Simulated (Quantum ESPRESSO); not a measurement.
# Collinear magnetic orders of NaFeO2 with Quantum ESPRESSO

A self-consistent run ends on one state, which hangs on the start. Several orders of NaFeO2 are started in Quantum ESPRESSO and their energies compared.

Program: Quantum ESPRESSO 7.5. Level of theory: PBEsol; plane waves with GBRV 1.5 PBEsol potentials, no spin-orbit coupling. Results are calculated unless marked as measured.

### Step 1. Set-up

Symmetry: R-3m, No. 166, trigonal system. Conventional cell: a = 3.018 Å, b = 3.018 Å, c = 16.011 Å, α = 90.00°, β = 90.00°, γ = 120.00°. Nearest to Na lie 6 O at 2.35 Å. Fe has 6 O at 2.06 Å nearest. Nearest to O lie 3 Fe at 2.06 Å and 3 Na at 2.35 Å. Farther neighbours and most contacts between anions are not listed.

The cell comes from Materials Project 2023-11-01, a database of computed structures, and need not be the stable phase.

### Step 2. Start 1: ferro +

The signs are those of the starting moments on the seeded atoms, the atoms that are given a moment.

The input, pw.in:

```
&CONTROL
  calculation = 'scf'
  prefix = 'pwscf'
  outdir = './tmp'
  pseudo_dir = './pseudo'
  disk_io = 'nowf'
/
&SYSTEM
  ibrav = 0
  celldm(1) = 8
  nat = 4
  ntyp = 3
  ecutwfc = 40
  ecutrho = 280
  nbnd = 29
  occupations = 'smearing'
  smearing = 'fd'
  degauss = 0.00367493
  nspin = 2
  starting_magnetization(1) = 0
  starting_magnetization(2) = 0.25
  starting_magnetization(3) = 0
/
&ELECTRONS
  conv_thr = 8d-09
  electron_maxstep = 150
  mixing_beta = 0.3
/
ATOMIC_SPECIES
Na     22.9898 na_pbesol_v1.5.uspp.F.UPF
Fe     55.8450 fe_pbesol_v1.5.uspp.F.UPF
O      15.9990 o_pbesol_v1.2.uspp.F.UPF
CELL_PARAMETERS alat
   0.3564502976293    0.2057966752795    1.2606964659090
  -0.3564502976293    0.2057966752795    1.2606964659090
   0.0000000000000   -0.4115933505589    1.2606964659090
ATOMIC_POSITIONS crystal
Na      0.0000000000    0.0000000000    0.0000000000
Fe      0.5000000000    0.5000000000    0.5000000000
O       0.7651388400    0.7651388400    0.7651388400
O       0.2348611600    0.2348611600    0.2348611600
K_POINTS automatic
8 8 8 0 0 0
```

On the command line:

```
$ OMP_NUM_THREADS=1 mpirun -n 4 pw.x -nk 4 -in pw.in > pw.out
```

The log of the run:

```text
Program PWSCF v.7.5 starts

     Message from routine setup:
     using ibrav=0 with symmetry is DISCOURAGED, use correct ibrav instead

     K-points division:     npool     =       4
     Subspace diagonalization in iterative solution of the eigenvalue problem:

     G-vector sticks info
     --------------------
     sticks:   dense  smooth     PW     G-vecs:    dense   smooth      PW
     Sum        1305     747    255                22505     9743    1991

     Using Slab Decomposition

     bravais-lattice index     =            0
     lattice parameter (alat)  =       8.0000  a.u.
     unit-cell volume          =     284.0986 (a.u.)^3
     number of atoms/cell      =            4
     number of atomic types    =            3
     number of electrons       =        37.00
     number of Kohn-Sham states=           29
     kinetic-energy cutoff     =      40.0000  Ry
     charge density cutoff     =     280.0000  Ry
     scf convergence threshold =      8.0E-09
     mixing beta               =       0.3000
     number of iterations used =            8  plain     mixing
     Exchange-correlation= SLA  PW   PSX  PSC
                           (   1   4  10   8   0   0   0)

     celldm(1)=   8.000000  celldm(2)=   0.000000  celldm(3)=   0.000000
     celldm(4)=   0.000000  celldm(5)=   0.000000  celldm(6)=   0.000000

     crystal axes: (cart. coord. in units of alat)
               a(1) = (   0.356450   0.205797   1.260696 )
               a(2) = (  -0.356450   0.205797   1.260696 )
               a(3) = (   0.000000  -0.411593   1.260696 )

     reciprocal axes: (cart. coord. in units 2 pi/alat)
               b(1) = (  1.402720  0.809861  0.264404 )
               b(2) = ( -1.402720  0.809861  0.264404 )
               b(3) = (  0.000000 -1.619722  0.264404 )

     PseudoPot. # 1 for Na read from file:
     na_pbesol_v1.5.uspp.F.UPF
     Pseudo is Ultrasoft, Zval =  9.0
     Generated by new atomic code, or converted to UPF format
     Using radial grid of  819 points,  5 beta functions with:
                l(1) =   0
                l(2) =   0
                l(3) =   1
                l(4) =   1
                l(5) =   2
     Q(r) pseudized with  8 coefficients,  rinner =    1.250   1.250   1.250
                                                       1.250   1.250

     PseudoPot. # 2 for Fe read from file:
     fe_pbesol_v1.5.uspp.F.UPF
     Pseudo is Ultrasoft + core correction, Zval = 16.0
     Generated by new atomic code, or converted to UPF format
     Using radial grid of  861 points,  6 beta functions with:
                l(1) =   0
                l(2) =   0
                l(3) =   1
                l(4) =   1
                l(5) =   2
                l(6) =   2
     Q(r) pseudized with  8 coefficients,  rinner =    1.000   1.000   1.000
                                                       1.000   1.000

     PseudoPot. # 3 for O  read from file:
     o_pbesol_v1.2.uspp.F.UPF
     Pseudo is Ultrasoft + core correction, Zval =  6.0
     Generated by new atomic code, or converted to UPF format
     Using radial grid of  737 points,  5 beta functions with:
                l(1) =   0
                l(2) =   0
                l(3) =   1
                l(4) =   1
                l(5) =   2
     Q(r) pseudized with  8 coefficients,  rinner =    0.900   0.900   0.900
                                                       0.900   0.900

     atomic species   valence    mass     pseudopotential
     Na                9.00    22.98980     Na( 1.00)
     Fe               16.00    55.84500     Fe( 1.00)
     O                 6.00    15.99900     O ( 1.00)

     Starting magnetic structure
     atomic species   magnetization
     Na              0.000
     Fe              0.250
     O               0.000

     12 Sym. Ops., with inversion, found

   Cartesian axes

     site n.     atom                  positions (alat units)
         1        Na     tau(   1) = (   0.0000000   0.0000000   0.0000000  )
         2        Fe     tau(   2) = (   0.0000000   0.0000000   1.8910447  )
         3        O      tau(   3) = (   0.0000000   0.0000000   2.8938235  )
         4        O      tau(   4) = (  -0.0000000   0.0000000   0.8882659  )

     number of k points=    65  Fermi-Dirac smearing, width (Ry)=  0.0037
                       cart. coord. in units 2pi/alat
        k(    1) = (   0.0000000   0.0000000   0.0000000), wk =   0.0019531
        k(    2) = (   0.0000000  -0.2024652   0.0330505), wk =   0.0117188
        k(    3) = (   0.0000000  -0.4049304   0.0661010), wk =   0.0117188
        k(    4) = (   0.0000000  -0.6073956   0.0991515), wk =   0.0117188
        k(    5) = (  -0.0000000   0.8098608  -0.1322021), wk =   0.0058594
        [... 60 further k-points ...]

     Dense  grid:    22505 G-vectors     FFT dimensions: (  60,  60,  60)

     Smooth grid:     9743 G-vectors     FFT dimensions: (  45,  45,  45)

     Check: negative core charge=   -0.000029
     Generating pointlists ...
     new r_m :   0.2290 (alat units)  1.8318 (a.u.) for type    1
     new r_m :   0.2004 (alat units)  1.6029 (a.u.) for type    2
     new r_m :   0.2004 (alat units)  1.6029 (a.u.) for type    3

     Initial potential from superposition of free atoms

     starting charge      35.9936, renormalised to      37.0000
     Starting wfcs are   26 randomized atomic wfcs +    3 random wfcs

     Self-consistent Calculation

     iteration #  1     ecut=    40.00 Ry     beta= 0.30
     Davidson diagonalization with overlap
     ethr =  1.00E-02,  avg # of iterations =  5.1

     total energy              =    -409.82087601 Ry
     estimated scf accuracy    <       0.73046686 Ry

     total magnetization       =     4.96 Bohr mag/cell
     absolute magnetization    =     4.96 Bohr mag/cell

     iteration #  2     ecut=    40.00 Ry     beta= 0.30
     Davidson diagonalization with overlap
     ethr =  1.97E-03,  avg # of iterations =  1.6

     total energy              =    -409.80662180 Ry
     estimated scf accuracy    <       0.94155142 Ry

     total magnetization       =     2.75 Bohr mag/cell
     absolute magnetization    =     2.77 Bohr mag/cell

     iteration #  3     ecut=    40.00 Ry     beta= 0.30
     Davidson diagonalization with overlap
     ethr =  1.97E-03,  avg # of iterations =  1.0

     total energy              =    -409.91772375 Ry
     estimated scf accuracy    <       0.15559051 Ry

     total magnetization       =     4.80 Bohr mag/cell
     absolute magnetization    =     4.80 Bohr mag/cell

     [... further iterations left out ...]

     iteration # 11     ecut=    40.00 Ry     beta= 0.30
     Davidson diagonalization with overlap
     ethr =  1.72E-08,  avg # of iterations =  2.0

     total energy              =    -409.93263969 Ry
     estimated scf accuracy    <       0.00000037 Ry

     total magnetization       =     4.87 Bohr mag/cell
     absolute magnetization    =     4.87 Bohr mag/cell

     iteration # 12     ecut=    40.00 Ry     beta= 0.30
     Davidson diagonalization with overlap
     ethr =  9.98E-10,  avg # of iterations =  1.0

     total energy              =    -409.93263974 Ry
     estimated scf accuracy    <       0.00000014 Ry

     total magnetization       =     4.87 Bohr mag/cell
     absolute magnetization    =     4.87 Bohr mag/cell

     iteration # 13     ecut=    40.00 Ry     beta= 0.30
     Davidson diagonalization with overlap
     ethr =  3.71E-10,  avg # of iterations =  2.0

     total energy              =    -409.93263984 Ry
     estimated scf accuracy    <       0.00000002 Ry

     total magnetization       =     4.87 Bohr mag/cell
     absolute magnetization    =     4.87 Bohr mag/cell

     iteration # 14     ecut=    40.00 Ry     beta= 0.30
     Davidson diagonalization with overlap
     ethr =  6.19E-11,  avg # of iterations =  2.0

     Magnetic moment per site  (integrated on atomic sphere of radius R)
     atom   1 (R=0.229)  charge=  8.0023  magn=  0.0089
     atom   2 (R=0.200)  charge= 13.1877  magn=  3.7774
     atom   3 (R=0.200)  charge=  5.5848  magn=  0.3577
     atom   4 (R=0.200)  charge=  5.5848  magn=  0.3577

     End of self-consistent calculation

     Number of k-points >= 100: set verbosity='high' to print the bands.

     the Fermi energy is     9.2401 ev

!    total energy              =    -409.93263986 Ry
     estimated scf accuracy    <          1.7E-09 Ry
     smearing contrib. (-TS)   =      -0.00094989 Ry
     internal energy E=F+TS    =    -409.93168998 Ry

     The total energy is F=E-TS. E is the sum of the following terms:
     one-electron contribution =    -242.66539958 Ry
     hartree contribution      =     137.90248626 Ry
     xc contribution           =     -57.58870536 Ry
     ewald contribution        =    -247.58007130 Ry

     total magnetization       =     4.87 Bohr mag/cell
     absolute magnetization    =     4.87 Bohr mag/cell

     convergence has been achieved in  14 iterations

=------------------------------------------------------------------------------=
   JOB DONE.
=------------------------------------------------------------------------------=
```

The job ended after 38 s (4 MPI ranks of Intel Xeon 6975P-C (Granite Rapids), shared host; peak memory 0.59 GiB; 2.5 min of CPU time).

Spin moment in the atom's sphere by atom:

```tsv
atom	spin moment in the atom's sphere (μB)
Na1	0.01
Fe2	3.78
O3	0.36
O4	0.36
```

Read from the output:

```yaml
smearing_term_ts: 0.01292 eV
magnetization: 4.87 μB
absolute_magnetization: 4.874 μB
final_state: ferromagnetic
```

Spin density in the ac plane of the conventional cell at fractional y = 0.000, with atoms of Na and Fe and O within 0.2 Å of it.

Ten even steps from '0' (0.0 e/Å³) to '9' (6.1 e/Å³), each cell a mean:
```
00000000000000
00000000000000
00000000000000
00000000000000
00000000000000
10000000000000
00000000000000
00000000000000
00000000000000
00000000000000
00000000000000
97300000000138
64200000000025
00000000000000
00000000000000
00000000000000
00000000000000
00000000000000
10000000000000
00000000000000
00000000000000
00000000000000
00000000000000
00000000000000
```
Columns run along a (3.0 Å), rows up along c (16.0 Å), edges of the conventional cell, whose origin can differ from the input's. Atoms in or near the plane, at fractional coordinates: Na at (0.00, 0.00), Fe at (0.00, 0.50), O at (0.00, 0.77), O at (0.00, 0.23).

Valence density in the ac plane of the conventional cell at fractional y = 0.000, with atoms of Na and Fe and O within 0.2 Å of it. It is the smooth field of the valence electrons, not physical close to the nuclei.

Ten steps, logarithmic in the rise over the least value, from '_' (0 e/Å³) to '@' (19 e/Å³), each cell a mean:
```
%%##++::____________..--++%%
________..............______
______....::::::::::..______
..........::::::::::........
++==--::::..::::....::----==
####**==::....__....--==**##
++==--::..__________..::--==
______________..____________
______________..____________
________..............______
----::....::::::::::..::::--
@@@@##==::..........--++%%@@
@@%%**==::..........::==##%%
..........::::::::::........
__________..........________
____________......__________
......__________________....
**++==--....______..::--++**
####**==::..........--==**##
----::::..::::::::::::::::--
______....::::::::::....____
______....::::::::::..______
::....____..........____....
@@%%**--..__________..==##@@
```
Columns run along a (3.0 Å), rows up along c (16.0 Å), edges of the conventional cell, whose origin can differ from the input's. Atoms in or near the plane, at fractional coordinates: Na at (0.00, 0.00), Fe at (0.00, 0.50), O at (0.00, 0.77), O at (0.00, 0.23).

(Continued in part 2 of 3.)

[Logs and program files are shortened in this print: banners, set-up blocks, solver, clock and traceback lines can be left out without a mark of their own.]

[Logs are printed without paths, hosts, clocks, repeated set-up lines and the standing remarks that a program may print on its own settings, such as how far it seeks lower states.]

[Hosts, paths, dates, database ids (printed as entryN), source tags and the programs' standing remarks are cut or masked in the printed files.]

[Where a cell is said to come from a database of computed structures, the database is the Materials Project.]
